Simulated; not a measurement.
**Monolayer LaGeI: surface electronic structure**

Aim: the bands that angle-resolved photoemission would see on monolayer LaGeI, and the vacuum level.

Program: an electronic-structure code. Level of theory: DFT, PBEsol+U, plane-wave PAW, default files, scalar-relativistic, in the first sound run; inputs show where later runs differ. Results are calculated unless marked as measured.

Most raw output is cut from this account.

## 1. The structure

The structure is trigonal, space group P-3m1 (No. 164). Conventional cell: a = 4.406 Å, b = 4.406 Å, c = 11.921 Å, α = 90.00°, β = 90.00°, γ = 120.00°. La has 6 Ge at 3.20 to 3.34 Å and 3 I at 3.31 Å nearest. Nearest to I lie 3 La at 3.31 Å. Nearest to Ge lie 3 Ge at 2.55 Å. Farther neighbours and most contacts between anions are not listed.

Structure file:

```cif
data_structure
_symmetry_space_group_name_H-M 'P 1'
_symmetry_Int_Tables_number 1
_cell_length_a 4.4056
_cell_length_b 4.4056
_cell_length_c 11.9207
_cell_angle_alpha 90.000
_cell_angle_beta 90.000
_cell_angle_gamma 120.000
_cell_volume 200.37
loop_
_atom_site_label
_atom_site_type_symbol
_atom_site_fract_x
_atom_site_fract_y
_atom_site_fract_z
_atom_site_occupancy
La1 La 0.00000 0.00000 0.82798 1
La2 La 0.00000 0.00000 0.17202 1
I3 I 0.33333 0.66667 0.34964 1
I4 I 0.66667 0.33333 0.65036 1
Ge5 Ge 0.66667 0.33333 0.00923 1
Ge6 Ge 0.33333 0.66667 0.99077 1
```

## 2. The crystal that the slab is cut from

The crystal itself, as given and without relaxation, is the reference for what the surface changes.

Contents of input.yaml:

```yaml
crystal:
  lattice:
    - [4.4055501736, 0.0, 0.0]
    - [-2.2027750868, 3.815318368, 0.0]
    - [0.0, 0.0, 11.92073994]
  atoms:
    - { symbol: La, position: [0.0, 0.0, 0.82797586] }
    - { symbol: La, position: [0.0, 0.0, 0.17202414] }
    - { symbol: I, position: [0.3333333333, 0.6666666667, 0.3496391] }
    - { symbol: I, position: [0.6666666667, 0.3333333333, 0.6503609] }
    - { symbol: Ge, position: [0.6666666667, 0.3333333333, 0.00923109] }
    - { symbol: Ge, position: [0.3333333333, 0.6666666667, 0.99076891] }
kpoints:
  mp_grid: { grid: [6, 6, 2] }
scf:
  occupations: { method: fermi_dirac, width: 0.05 }
  n_extra_bands: 4
hamiltonian:
  xc: pbesol
  pseudopotentials: { kind: paw }
  hubbard: [{ species: La, l: f, u_eff: 6 }]
output:
  forces: true
  stress: true
```

Command:

```sh
dft run input.yaml --threads 4 --pin off --max-ram 12288MiB --backend cpu --events-out ev --progress --plain --runs-dir out
```

Wall time 2.7 s (4 threads of AMD EPYC 9R14 (Zen 4), shared host); peak memory 0.92 GiB; 9.6 s of CPU time.

This step gave:

```
free energy             : -35700.3281 eV
energy at zero smearing : -35700.3210 eV
smearing term TS        : 0.01424 eV
Fermi energy            : 8.716 eV
symmetry operations     : 12
pressure                : -1.014 GPa
```

Forces of up to 0.17 eV/Å remain, so this geometry is not at rest at this level.

## 3. Relaxation

System of this step: LaGeI. The cell holds 6 atoms: 2 I, 2 La and 2 Ge. Its edges and angles: a = 4.406 Å, b = 4.406 Å, c = 23.336 Å, α = 90.0°, β = 90.0°, γ = 120.0°. It derives from LaGeI. How the cell was made: sheets cut from a layered crystal; 1 sheet. Regions: L1, 1 atom (1 I); L2, 1 atom (1 La); L3, 2 atoms (2 Ge); rest, 2 atoms (1 La and 1 I). Vacuum lies along c.

The cut or typed positions aren't at rest, and spectra shift with geometry, so the relaxation comes first. A dispersion term is on.

Contents of input.yaml:

```yaml
crystal:
  lattice:
    - [4.405550174, 0.0, 0.0]
    - [-2.202775087, 3.815318368, 0.0]
    - [0.0, 0.0, 23.3359135679]
  atoms:
    - { symbol: I, position: [0.333333333, 0.666666667, 0.678606969] }
    - { symbol: La, position: [0.0, 0.0, 0.587875498] }
    - { symbol: Ge, position: [0.666666667, 0.333333333, 0.50471554] }
    - { symbol: Ge, position: [0.333333333, 0.666666667, 0.49528446] }
    - { symbol: La, position: [0.0, 0.0, 0.412124502] }
    - { symbol: I, position: [0.666666667, 0.333333333, 0.321393031] }
kpoints:
  mp_grid: { grid: [12, 12, 1] }
scf:
  occupations: { method: fermi_dirac, width: 0.05 }
  n_extra_bands: 8
hamiltonian:
  xc: pbesol
  pseudopotentials: { kind: paw }
  dispersion: d3bj
  hubbard: [{ species: La, l: f, u_eff: 6 }]
output:
  forces: true
  write_potential: true
  volumetric_format: []
relax:
  f_tol: 0.03
  max_steps: 45
```

Run time: 18 s. Hardware: 4 threads; peak memory 1.3 GiB.

Step by step:

| step | energy less that of the first step (eV) | largest force component (eV/Å) |
| --- | --- | --- |
| 1 | 0.0000 | 0.2969 |
| 2 | 0.0134 | 0.6343 |
| 3 | -0.0347 | 0.0623 |
| 4 | -0.0360 | 0.0035 |

Relaxation step 2 was tried and not accepted.

The run keeps the 12 symmetry operations that it works with, so distortions that break them were not tested.

The atoms that moved most (Å):

| atom | dx | dy | dz | length |
| --- | --- | --- | --- | --- |
| I6 | 0.000 | 0.000 | 0.114 | 0.114 |
| I1 | 0.000 | 0.000 | -0.114 | 0.114 |
| La5 | 0.000 | 0.000 | 0.043 | 0.043 |
| La2 | 0.000 | 0.000 | -0.043 | 0.043 |
| Ge3 | 0.000 | 0.000 | -0.005 | 0.005 |
| Ge4 | 0.000 | 0.000 | 0.005 | 0.005 |

The relaxed structure:

```xyz
6
Lattice="4.4056 0.0000 0.0000 -2.2028 3.8153 0.0000 0.0000 0.0000 23.3359" Properties=species:S:1:pos:R:3
I     0.0000    2.5435   15.7219
La    0.0000    0.0000   13.6756
Ge    2.2028    1.2718   11.7729
Ge    0.0000    2.5435   11.5630
La    0.0000    0.0000    9.6603
I     2.2028    1.2718    7.6140
```

This step gave:

- free energy: -35702.1620 eV
- energy at zero smearing: -35702.1532 eV
- smearing term TS: 0.01754 eV
- Fermi energy: 2.472 eV
- work function, upper face: 4.211 eV
- work function, lower face: 4.211 eV

The relaxation ends 6.0 meV an atom lower, with a largest force component of 0.0035 eV/Å.

## 4. Layer-resolved bands, DOS and potential

The main run: bands along the zone's path, the projected DOS and the planar potential.

Contents of input.yaml:

```yaml
crystal:
  lattice:
    - [4.4055501738, 0.0, 0.0]
    - [-2.2027750869, 3.8153183682, 0.0]
    - [0.0, 0.0, 23.3359135679]
  atoms:
    - { symbol: I, position: [0.3333333333, 0.6666666667, 0.6737205424] }
    - { symbol: La, position: [0.0, 0.0, 0.5860321142] }
    - { symbol: Ge, position: [0.6666666667, 0.3333333333, 0.5044967765] }
    - { symbol: Ge, position: [0.3333333333, 0.6666666667, 0.4955032235] }
    - { symbol: La, position: [0.0, 0.0, 0.4139678858] }
    - { symbol: I, position: [0.6666666667, 0.3333333333, 0.3262794576] }
kpoints:
  mp_grid: { grid: [12, 12, 1] }
scf:
  occupations: { method: fermi_dirac, width: 0.05 }
  n_extra_bands: 12
hamiltonian:
  xc: pbesol
  pseudopotentials: { kind: paw }
  hubbard: [{ species: La, l: f, u_eff: 6 }]
output:
  forces: true
  write_potential: true
  volumetric_format: []
  efg: { contact_densities: true }
  dos:
    projected: true
    de: 0.05
    e_range: [-30, 12]
    method: { smearing: { sigma: 0.15, scheme: gaussian } }
  eigenstates:
    kpoints:
      - [0.33333333, 0.33333333, 0.0]
      - [0.31666667, 0.31666667, 0.0]
      - [0.3, 0.3, 0.0]
      - [0.28333333, 0.28333333, 0.0]
      - [0.26666667, 0.26666667, 0.0]
      - [0.25, 0.25, 0.0]
      # [... 40 more points ...]
      - [0.36666667, 0.26666667, 0.0]
      - [0.35, 0.3, 0.0]
    e_range: [-8.0, 4.0]
    unfold:
      supercell_matrix: [[1, 0, 0], [0, 1, 0], [0, 0, 1]]
      layers:
        axis: 3
        edges: [0.154869, 0.435263, 0.435363, 0.564637, 0.564737, 0.84513]
```

Elapsed: 16 s, on 4 threads; peak memory 1.9 GiB.

This step gave:

```
free energy                                    : -35700.3265 eV
energy at zero smearing                        : -35700.3177 eV
zero of energy                                 : Fermi level
share of occupied states in no projected shell : 0.0022 of the occupied states in the window
DOS at the Fermi level                         : 1.966 states/eV/cell
```

A(k,E), total over k along the path and E. Zero: Fermi level.

Ten even steps from '0' (0.0 eV⁻¹) to '9' (6.6 eV⁻¹), each cell a mean:
```
322346656655654555454355543333
655554455675457654435654445346
133112432346664333465322223431
210222254222322245421122222233
431000114433333332222100000014
013421001331012432100000000010
000124322236664210000000000200
000000243222112222200000002000
000012211200000122333211220000
222210000021002100012344322222
222221111113431111111222222222
000011122456565433222111000000
112235678999999965555555532111
899875465323432368766655689998
665568853223233224666554433566
223321001232123321001234443322
000000000211111200000000000000
000000001000000020000000000000
000000011000000001000000000000
000000110000000000100000000000
000001100000000000010000000000
000011000000000000001000000000
```
Columns: k along the path (Å⁻¹) from 0 to 2.25; rows upwards: E (eV) from -7.7 to 2.97.

A(k,E), top over k along the path and E. Zero: Fermi level.

Ten even steps from '0' (0.01 eV⁻¹) to '9' (2.92 eV⁻¹), each cell a mean:
```
222235545545554444343234433232
544333344564346543334433333235
122101322235553222344211122320
100122232212222233211111111122
221000012222222211111000000002
001210000110001211000000000010
000011111112221100000000000000
000000011111011111100000000000
000001100000000000111100000000
111100000000000000000122111111
111111111101210110000111111111
000001111234343322211100000000
111234666898888865444554542111
999875455322222367655555679999
765557753222222224565433333567
111210001221111211001234433211
000000000000000000000000000000
000000000000000000000000000000
000000000000000000000000000000
000000000000000000000000000000
000000000000000000000000000000
000000000000000000000000000000
```
Columns: k along the path (Å⁻¹) from 0 to 2.25; rows upwards: E (eV) from -7.7 to 2.97.

A(k,E), middle over k along the path and E. Zero: Fermi level.

Values in eV⁻¹, 12 rows by 16 columns, each cell a mean:
```
0.95 0.94 0.98 0.99 0.92 0.92 0.75 0.79 0.91 0.81 0.91 1.09 1.24 1.15 0.77 0.94
0.70 0.51 0.44 0.86 0.70 0.59 0.94 0.76 0.57 1.00 1.06 0.61 0.42 0.63 1.09 0.76
1.03 0.71 0.26 0.31 0.99 0.89 0.60 0.69 1.09 0.97 0.50 0.33 0.24 0.15 0.13 0.90
0.09 0.50 1.16 1.15 0.77 1.38 1.73 1.66 1.15 0.37 0.09 0.05 0.05 0.07 0.51 0.16
0.10 0.18 0.49 0.74 1.19 0.67 0.21 0.30 0.83 1.05 1.04 0.78 0.57 0.73 0.23 0.10
1.23 1.08 0.58 0.34 0.31 0.67 0.87 0.90 0.45 0.35 0.49 0.99 1.34 1.16 1.18 1.24
0.12 0.17 0.35 0.56 0.86 1.23 1.52 1.38 0.95 0.67 0.63 0.45 0.34 0.21 0.13 0.11
0.41 0.50 0.65 0.90 0.57 0.42 0.98 0.65 0.50 0.84 0.91 0.84 0.81 0.77 0.59 0.41
0.67 0.60 0.47 0.18 0.31 0.89 0.41 0.75 0.56 0.21 0.14 0.16 0.19 0.33 0.53 0.66
0.06 0.04 0.03 0.05 0.65 0.23 0.05 0.07 0.65 0.22 0.03 0.02 0.02 0.03 0.04 0.06
0.01 0.01 0.04 0.62 0.29 0.02 0.02 0.02 0.05 0.71 0.20 0.02 0.01 0.01 0.01 0.01
0.01 0.02 0.68 0.34 0.02 0.01 0.01 0.01 0.01 0.06 0.75 0.32 0.01 0.01 0.01 0.01
```
Columns: k along the path (Å⁻¹) from 0 to 2.25; rows upwards: E (eV) from -7.7 to 2.97.

Peaks of A(k,E) at the labelled points: for each region the eleven nearest the zero at most, each over 6 % of that point's highest, and the highest may be left out; weight and spread sum the levels within three half widths or 0.3 eV, so near peaks share levels. Peaks of the spectral function, the first 40 of 81 rows:

| point | weight on | E (eV) | A (1/eV) | weight near the peak | rms spread of levels (eV) |
| --- | --- | --- | --- | --- | --- |
| K | total | -4.72 | 3.452 | 1 | 0 |
| K | total | -4.1 | 7.095 | 3 | 0.13 |
| K | total | -3.82 | 5.061 | 5 | 0.238 |
| K | total | -3.54 | 8.818 | 4 | 0.13 |
| K | total | -1.86 | 6.402 | 2 | 0 |
| K | total | 0.86 | 6.563 | 2 | 0 |
| K | total | 1.4 | 3.541 | 1 | 0 |
| K | total | 2.32 | 8.533 | 3 | 0.041 |
| K | top | -4.72 | 0.634 | 0.159 | 0 |
| K | top | -4.1 | 3.419 | 1.467 | 0.131 |
| K | top | -3.82 | 2.43 | 2.431 | 0.238 |
| K | top | -3.56 | 4.036 | 1.828 | 0.13 |
| K | top | -1.86 | 1.161 | 0.357 | 0 |
| K | top | 0.86 | 1.649 | 0.499 | 0 |
| K | top | 1.4 | 1.007 | 0.283 | 0 |
| K | top | 2.34 | 2.808 | 0.999 | 0.042 |
| K | middle | -4.72 | 2.184 | 0.682 | 0 |
| K | middle | -4.1 | 0.255 | 0.065 | 0.119 |
| K | middle | -3.48 | 0.979 | 0.327 | 0.039 |
| K | middle | -1.86 | 4.073 | 1.284 | 0 |
| K | middle | 0.86 | 3.26 | 1.001 | 0 |
| K | middle | 1.4 | 1.525 | 0.433 | 0 |
| K | middle | 2.32 | 2.96 | 1.001 | 0.036 |
| Γ | total | -3.9 | 3.644 | 1 | 0 |
| Γ | total | -3.46 | 4.55 | 3 | 0.123 |
| Γ | total | -3.22 | 7.893 | 5 | 0.187 |
| Γ | total | -2.98 | 7.773 | 4 | 0.121 |
| Γ | total | -2.44 | 7.305 | 3 | 0.103 |
| Γ | total | -2.24 | 4.609 | 3 | 0.103 |
| Γ | total | -0.26 | 8.638 | 3 | 0.036 |
| Γ | total | 1.06 | 6.583 | 2 | 0 |
| Γ | total | 1.8 | 4.848 | 4 | 0.111 |
| Γ | total | 2.04 | 9.639 | 4 | 0.111 |
| Γ | total | 2.98 | 11.04 | 4 | 0.044 |
| Γ | top | -4.78 | 1.089 | 0.329 | 0 |
| Γ | top | -3.9 | 1.665 | 0.486 | 0 |
| Γ | top | -3.2 | 2.59 | 1.708 | 0.152 |
| Γ | top | -2.98 | 3.467 | 1.597 | 0.118 |
| Γ | top | -2.44 | 1.807 | 0.712 | 0.103 |
| Γ | top | -2.24 | 1.122 | 0.712 | 0.103 |

The DOS has structure finer than the step of the table below, so its rows give means over 1 eV, whole bins alone (the curve runs from -26.6 to 2.73 eV). Peaks (eV: height): total -24.5: 53.3, -17.1: 24.9, -13.3: 12.7, -3.9: 10.4; I 5p -3.4: 7.44, -2.4: 1.41; Ge 4p -3.9: 1.80, -3.3: 1.37, -2.3: 2.24, -1.3: 1.17; La 5d -3.9: 1.45, -1.2: 1.50, 1.1: 3.14, 2.5: 5.38; Ge 4s -9.8: 1.08, -8.2: 0.805, -7.6: 0.481, -6.9: 0.408.

* holds the states left over by the projection beside any projected weight of its own. The DOS by E, zero at the Fermi level; means over each step; 7 of 11 lines; values in states/eV/cell:

| E (eV) | total | I 5p | Ge 4p | La 5d | Ge 4s | La 6s | La 6p* |
| --- | --- | --- | --- | --- | --- | --- | --- |
| -26 | 0 | 0 | 0 | 0 | 0 | 0 | 0 |
| -25 | 7.46 | 3.1e-5 | 0.00291 | 0.00169 | 0.00148 | 4.7e-4 | 0 |
| -24 | 12.5 | 3.7e-5 | 0.00374 | 0.00269 | 0.00135 | 5.3e-4 | 0 |
| -23 | 0 | 0 | 0 | 0 | 0 | 0 | 0 |
| -22 | 0 | 0 | 0 | 0 | 0 | 0 | 0 |
| -21 | 0 | 0 | 0 | 0 | 0 | 0 | 0 |
| -20 | 0 | 0 | 0 | 0 | 0 | 0 | 0 |
| -19 | 0 | 0 | 0 | 0 | 0 | 0 | 0 |
| -18 | 0.451 | 0.00385 | 0.0119 | 0.00212 | 0.00927 | 0.00163 | 0 |
| -17 | 11.5 | 0.0804 | 0.222 | 0.0409 | 0.0516 | 0.0408 | 0 |
| -16 | 6.6e-5 | 0 | 0 | 0 | 0 | 0 | 0 |
| -15 | 0 | 0 | 0 | 0 | 0 | 0 | 0 |
| -14 | 0.318 | 1.7e-4 | 4.1e-4 | 0.00775 | 3.5e-4 | 0.0216 | 0.0113 |
| -13 | 3.68 | 0.00163 | 0.00286 | 0.153 | 0.00124 | 0.113 | 0.128 |
| -12 | 0 | 0 | 0 | 0 | 0 | 0 | 0 |
| -11 | 0.545 | 7.5e-4 | 0.0328 | 0.0266 | 0.360 | 0.0786 | 0.0364 |
| -10 | 1.24 | 7.8e-4 | 0.185 | 0.145 | 0.775 | 0.0602 | 0.0686 |
| -9 | 0.380 | 1.9e-4 | 0.0831 | 0.0543 | 0.223 | 0.00222 | 0.0154 |
| -8 | 0.889 | 0.00215 | 0.252 | 0.109 | 0.478 | 0.0185 | 0.0226 |
| -7 | 0.446 | 0.00140 | 0.137 | 0.0576 | 0.236 | 0.00310 | 0.00717 |
| -6 | 0.258 | 0.00155 | 0.0816 | 0.0334 | 0.135 | 0.00139 | 0.00253 |
| -5 | 0.890 | 0.304 | 0.283 | 0.113 | 0.0912 | 0.0832 | 0.00872 |
| -4 | 7.91 | 5.30 | 1.02 | 1.01 | 0.0740 | 0.321 | 0.116 |
| -3 | 5.60 | 3.98 | 0.775 | 0.631 | 0.0379 | 0.0538 | 0.0811 |
| -2 | 2.62 | 0.463 | 1.35 | 0.618 | 0.0576 | 0.0260 | 0.0775 |
| -1 | 2.49 | 0.159 | 0.825 | 1.18 | 0.196 | 0.0261 | 0.0653 |
| 0 | 1.75 | 0.130 | 0.415 | 0.988 | 0.106 | 0.0101 | 0.0547 |
| 1 | 2.99 | 0.190 | 0.349 | 1.92 | 0.228 | 0.0491 | 0.148 |
| 2 | 5.35 | 0.259 | 0.513 | 3.54 | 0.136 | 0.153 | 0.371 |

Sums over each group's atoms; a table of it gives point samples, which can step over narrow peaks. Table of DOS of the group by E, zero at the Fermi level; 7 of 15 lines; values in states/eV:

| E (eV) | layer 3: Ge 4p | layer 1: I 5p | other layers: I 5p | layer 3: Ge 4s | layer 2: La 5d | other layers: La 5d | layer 2: La 6s |
| --- | --- | --- | --- | --- | --- | --- | --- |
| -25 | 1.1e-4 | 0 | 0 | 4.5e-5 | 2.6e-5 | 2.6e-5 | 1.4e-5 |
| -24 | 3.6e-4 | 0 | 0 | 1.3e-4 | 1.4e-4 | 1.4e-4 | 2.0e-5 |
| -23 | 0 | 0 | 0 | 0 | 0 | 0 | 0 |
| -22 | 0 | 0 | 0 | 0 | 0 | 0 | 0 |
| -21 | 0 | 0 | 0 | 0 | 0 | 0 | 0 |
| -20 | 0 | 0 | 0 | 0 | 0 | 0 | 0 |
| -19 | 0 | 0 | 0 | 0 | 0 | 0 | 0 |
| -18 | 3.3e-6 | 0 | 0 | 7.7e-6 | 0 | 0 | 2.6e-7 |
| -17 | 0.226 | 0.0517 | 0.0517 | 0.0220 | 0.0249 | 0.0249 | 0.0235 |
| -16 | 0 | 0 | 0 | 0 | 0 | 0 | 0 |
| -15 | 0 | 0 | 0 | 0 | 0 | 0 | 0 |
| -14 | 0 | 0 | 0 | 0 | 0 | 0 | 1.3e-5 |
| -13 | 1.0e-3 | 3.5e-4 | 3.5e-4 | 4.1e-4 | 0.0471 | 0.0471 | 0.0175 |
| -12 | 0 | 0 | 0 | 0 | 0 | 0 | 0 |
| -11 | 0.0202 | 5.1e-4 | 5.1e-4 | 0.397 | 0.00812 | 0.00812 | 0.0479 |
| -10 | 0.185 | 4.2e-4 | 4.2e-4 | 0.763 | 0.0719 | 0.0719 | 0.0292 |
| -9 | 0.0349 | 2.5e-5 | 2.5e-5 | 0.0933 | 0.0118 | 0.0118 | 6.6e-5 |
| -8 | 0.272 | 0.00119 | 0.00119 | 0.516 | 0.0583 | 0.0583 | 0.0107 |
| -7 | 0.166 | 9.3e-4 | 9.3e-4 | 0.282 | 0.0344 | 0.0344 | 0.00186 |
| -6 | 0.122 | 0.00104 | 0.00104 | 0.203 | 0.0253 | 0.0253 | 8.1e-4 |
| -5 | 0.101 | 0.0216 | 0.0216 | 0.0774 | 0.0173 | 0.0173 | 0.0110 |
| -4 | 1.32 | 2.72 | 2.72 | 0.0479 | 0.567 | 0.567 | 0.155 |
| -3 | 0.628 | 1.98 | 1.98 | 0.0322 | 0.312 | 0.312 | 0.0125 |
| -2 | 1.17 | 0.0729 | 0.0729 | 0.0341 | 0.225 | 0.225 | 0.00697 |
| -1 | 0.796 | 0.0631 | 0.0631 | 0.222 | 0.552 | 0.552 | 0.0140 |
| 0 | 0.420 | 0.0609 | 0.0609 | 0.0670 | 0.507 | 0.507 | 0.00611 |
| 1 | 0.472 | 0.125 | 0.125 | 0.291 | 1.19 | 1.19 | 0.0307 |
| 2 | 0.550 | 0.127 | 0.127 | 0.121 | 1.79 | 1.79 | 0.0842 |

Simulated valence spectra by photon energy, shown to 13 eV, since a deeper line would dwarf them at some energies; the 100 % can be that line's tail at the edge; this run's widths, added to any smearing of the DOS itself: Gaussian 0.6 eV, Lorentzian 0.2 eV plus 0.05 an eV of depth. Intensity against binding energy, zero at the Fermi level; values in % of the maximum within 13 eV:

| binding energy (eV) | 21.2 eV | 40.8 eV | 1486.7 eV | 5950 eV | 9251.7 eV |
| --- | --- | --- | --- | --- | --- |
| -1.0 | 1.16 | 1.60 | 1.58 | 1.25 | 1.25 |
| -0.5 | 2.58 | 3.49 | 2.86 | 2.04 | 1.97 |
| 0.0 | 9.68 | 13.2 | 9.16 | 5.73 | 5.26 |
| 0.5 | 19.3 | 26.2 | 18.3 | 11.5 | 10.6 |
| 1.0 | 24.9 | 32.6 | 24.2 | 15.6 | 14.5 |
| 1.5 | 26.5 | 32.8 | 26.0 | 17.3 | 16.0 |
| 2.0 | 25.2 | 27.4 | 25.8 | 19.0 | 17.9 |
| 2.5 | 34.3 | 34.7 | 35.3 | 31.0 | 30.2 |
| 3.0 | 67.8 | 67.9 | 68.0 | 67.0 | 66.6 |
| 3.5 | 99.4 | 99.3 | 99.3 | 99.3 | 99.3 |
| 4.0 | 83.0 | 83.4 | 83.7 | 83.3 | 83.5 |
| 4.5 | 43.5 | 44.2 | 45.4 | 44.9 | 45.3 |
| 5.0 | 14.8 | 15.7 | 17.3 | 17.0 | 17.4 |
| 5.5 | 5.79 | 6.94 | 8.62 | 8.67 | 9.18 |
| 6.0 | 3.68 | 5.06 | 7.10 | 7.30 | 7.95 |
| 6.5 | 3.00 | 4.62 | 7.08 | 7.42 | 8.22 |
| 7.0 | 2.86 | 4.81 | 7.89 | 8.41 | 9.44 |
| 7.5 | 2.98 | 5.34 | 9.22 | 10.0 | 11.3 |
| 8.0 | 3.16 | 5.95 | 10.6 | 11.7 | 13.3 |
| 8.5 | 2.69 | 5.42 | 9.74 | 10.8 | 12.4 |
| 9.0 | 2.19 | 4.92 | 8.93 | 10.1 | 11.6 |
| 9.5 | 2.65 | 6.32 | 11.9 | 13.9 | 16.1 |
| 10.0 | 2.73 | 7.07 | 14.0 | 16.8 | 19.6 |
| 10.5 | 1.95 | 6.18 | 13.0 | 16.0 | 18.9 |
| 11.0 | 1.09 | 4.81 | 10.4 | 13.2 | 15.7 |
| 11.5 | - | 4.01 | 8.56 | 11.2 | 13.7 |
| 12.0 | - | 4.53 | 10.5 | 14.8 | 18.5 |
| 12.5 | - | 6.96 | 19.3 | 29.6 | 38.1 |

Maxima picked by a test of local sharpness, so broad peaks and shoulders can be missing; peaks within 0.45 eV of a curve's cut are left out. Valence peaks, by row:

| photon energy (eV) | binding energy (eV) | height (% of the maximum within 13 eV) | main shell | its share (%) |
| --- | --- | --- | --- | --- |
| 21.2 | 3.55 | 100 | I 5p | 79.02 |
| 21.2 | 1.3 | 27.32 | La 5d | 65.31 |
| 40.8 | 24.45 | 48.75 | Ge 3d | 97.43 |
| 40.8 | 17.15 | 169.5 | La 5p | 98.54 |
| 40.8 | 13.35 | 14.72 | I 5s | 52.42 |
| 40.8 | 9.9 | 7.102 | La 5d | 37.54 |
| 40.8 | 3.55 | 100 | I 5p | 72.05 |
| 40.8 | 1.25 | 34.8 | La 5d | 75.34 |
| 1487 | 24.45 | 231.5 | Ge 3d | 99.43 |
| 1487 | 17.15 | 171.4 | La 5p | 96.2 |
| 1487 | 13.3 | 47.87 | I 5s | 85.64 |
| 1487 | 10 | 14.05 | Ge 4s | 61.82 |
| 1487 | 8.1 | 10.7 | Ge 4s | 56.46 |
| 1487 | 3.55 | 100 | I 5p | 79.28 |
| 1487 | 1.35 | 26.69 | La 5d | 44.05 |
| 5950 | 24.45 | 25.82 | Ge 3d | 93.67 |
| 5950 | 17.15 | 209.9 | La 5p | 97.46 |
| 5950 | 13.3 | 77.33 | I 5s | 91.62 |
| 5950 | 10.1 | 16.87 | Ge 4s | 71.23 |
| 5950 | 8.1 | 11.81 | Ge 4s | 71.21 |
| 5950 | 3.55 | 100 | I 5p | 88.18 |
| 5950 | 1.35 | 17.55 | I 5p | 30.33 |
| 9252 | 24.45 | 13.73 | Ge 3d | 87.16 |
| 9252 | 17.15 | 221.6 | La 5p | 97.17 |
| 9252 | 13.3 | 101 | I 5s | 93.28 |
| 9252 | 10.1 | 19.72 | Ge 4s | 72.75 |
| 9252 | 8.15 | 13.46 | Ge 4s | 74.57 |
| 9252 | 3.55 | 100 | I 5p | 89.13 |
| 9252 | 1.35 | 16.29 | I 5p | 33.02 |

From the Fermi level. The planar mean, electrostatic potential by z:

| z (Å) | planar mean, electrostatic potential (eV) |
| --- | --- |
| 0 | 4.21 |
| 1 | 4.21 |
| 2 | 4.21 |
| 3 | 4.21 |
| 4 | 4.21 |
| 5 | 4.19 |
| 6 | 3.82 |
| 7 | -1.12 |
| 8 | -2.60 |
| 9 | -5.51 |
| 10 | -7.87 |
| 11 | -5.35 |
| 12 | -9.03 |
| 13 | -5.21 |
| 14 | -8.20 |
| 15 | -2.83 |
| 16 | -1.58 |
| 17 | 3.12 |
| 18 | 4.16 |
| 19 | 4.21 |
| 20 | 4.21 |
| 21 | 4.21 |
| 22 | 4.21 |
| 23 | 4.21 |

[end of part 1 of 3]

[Logs are printed without paths, hosts, clocks, repeated set-up lines and the standing remarks that a program may print on its own settings, such as how far it seeks lower states.]

[Hosts, paths, dates, database ids (printed as entryN), source tags and the programs' standing remarks are cut or masked in the printed files.]

[Maps of the electrostatic potential energy from the program leave out the sawtooth potential of an applied field or a dipole correction, so their vacuum need not be flat; work functions include it.]
